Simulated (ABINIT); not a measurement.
Related calculations, starting from Be3N2 (R3m).

```
Be N
1.0
     1.41981    0.81972    4.86622
    -1.41981    0.81972    4.86622
     0.00000   -1.63945    4.86622
Be N
3 2
Direct
  0.85900 0.85900 0.85900
  0.31769 0.31769 0.31769
  0.08881 0.08881 0.08881
  0.20416 0.20416 0.20416
  0.70843 0.70843 0.70843
```

The cell and positions are those that the Materials Project relaxed with its own functionals (PBE, PBE+U or r2SCAN), kept fixed.

One G0W0 run on PBEsol (4×4×4 mesh, 83 bands, screening to 130.6 eV, Godby-Needs plasmon pole) corrected all points of the mesh. The rows give the highest filled level at some of them and its correction, each set counted from its own valence top. Program: ABINIT 10.8.3.

```tsv
k point	PBEsol level (eV)	correction (eV)
(0.500, 0.000, 0.000)	-2.092	-0.273
(-0.250, 0.500, 0.250)	-1.587	-0.136
(0.500, 0.500, 0.250)	-0.7614	-0.073
(0.250, 0.250, 0.250)	-0.1523	-0.028
```

Question: Fit the values against the PBEsol level by a straight line and predict the withheld point, (0.500, 0.250, 0.250) (PBEsol level = -1.194). How good is the prediction?

Least squares: the means are x = -1.148 and y = -0.127 eV; Σ(x − x̄)(y − ȳ) = 0.2612 and Σ(x − x̄)² = 2.226, so the slope is 0.1173.

correction: 0.008 +0.1173 x eV, with an r.m.s. residual of 0.029 eV. It predicts -0.132 eV; the run gave -0.153 eV, a miss of −0.021 eV, 9 % of the range of the series. The form holds roughly.

A rigid shift has slope zero. Here the highest filled band is stretched by 11.7 %, and over these points the correction spans 0.24 eV.

Limits: not at the basis limit.

Wall times in the study that this comes from, which may hold more runs than are used here (ABINIT, PBEsol, Be3N2, 5 atoms, cutoff 38 Ha), all on 4 MPI ranks of Arm Neoverse V2, shared host:

| run | k-mesh | bands | screening cutoff | frequencies | wall time |
| --- | --- | --- | --- | --- | --- |
| SCF | 8×8×8 | – | – | – | 47 s |
| states at fixed density | 4×4×4 | 91 | – | – | 57 s |
| screening | 4×4×4 | 83 | 4.8 Ha | plasmon pole | 54 s |
| G0W0 self-energy | 4×4×4 | 83 | 4.8 Ha | plasmon pole | 1.8 min |

Each time is that of one step. Some steps read the files of earlier runs, which need not all be listed here.

[Paths, hosts, dates, memory and timing lines, banners, echoed tables and standing remarks are left out of the program output.]

[Logs are printed without paths, hosts, clocks, repeated set-up lines and the standing remarks that a program may print on its own settings, such as how far it seeks lower states.]

[Runs of the session that timed out or met a known fault of the program may be left out.]

[Hosts, paths, dates, database ids (printed as entryN), source tags and the programs' standing remarks are cut or masked in the printed files.]

[G0W0 gaps are taken among the corrected bands and points alone; a level outside them can change the order at an edge.]

[Where the unnamed code stands beside ABINIT at settings called matched, ABINIT's density can come from a denser mesh and the files from another edition; pairs whose starting gaps differed by over 0.03 eV were left out, so agreement reads better than it is.]
